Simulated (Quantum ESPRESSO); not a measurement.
```
Li2CuO2: energy against a fixed spin moment
1.0
    -1.43011    1.82723    4.68870
     1.43011   -1.82723    4.68870
     1.43011    1.82723   -4.68870
Li Cu O
2 1 2
Direct
  0.78690 0.28690 0.50000
  0.21310 0.71310 0.50000
  0.50000 0.00000 0.50000
  0.35770 0.35770 0.00000
  0.64230 0.64230 0.00000
# method: PBEsol; plane waves with GBRV 1.5 PBEsol potentials, no spin-orbit coupling (and 1 further level or step)
# program: Quantum ESPRESSO 7.5
# settings of one run: GBRV 1.5 PBEsol, cutoff 544.23 eV, 10×10×10 k-mesh, 28 bands, fermi-dirac occupations, smearing width 0.1 eV, collinear spin, SCF threshold 1.00e-8, starting moments 0 0 1 0 0 μB
# cost: 8 runs, 45 min in all on 2 MPI ranks of Arm Neoverse V1, shared host (the runs of this entry)
# notes: The run is spin-polarised, with a total moment of 0.87 μB a cell (absolute 0.97). The cell holds one seeded atom, so opposed orders, which may lie lower, cannot form in it. No Hubbard term acts here. In such compounds local and semilocal functionals without one often delocalise the d electrons, and can shrink or lose moments and miss the size, sign and order of the couplings. The smearing term is large for its width, so states at the Fermi level are partly filled: at this level the cell is a metal or has a gap of a few widths at most. By charge balance Cu is d9; such ions mostly distort their surroundings (Jahn–Teller), and their compounds are mostly insulators, which a run without U in an unrelaxed cell can miss.
# moment of the free run: 0.87 μB a cell
# energy at zero total moment: 41.0 meV a cell over the lowest
# ΔE/ΔM² from the lowest point to 1.23 and to 0.49 μB: 3168 and 149 meV/μB²
```

[Logs and program files are shortened in this print: banners, set-up blocks, solver, clock and traceback lines can be left out without a mark of their own.]

[Logs are printed without paths, hosts, clocks, repeated set-up lines and the standing remarks that a program may print on its own settings, such as how far it seeks lower states.]

[Hosts, paths, dates, database ids (printed as entryN), source tags and the programs' standing remarks are cut or masked in the printed files.]

[Where a cell is said to come from a database of computed structures, the database is the Materials Project.]
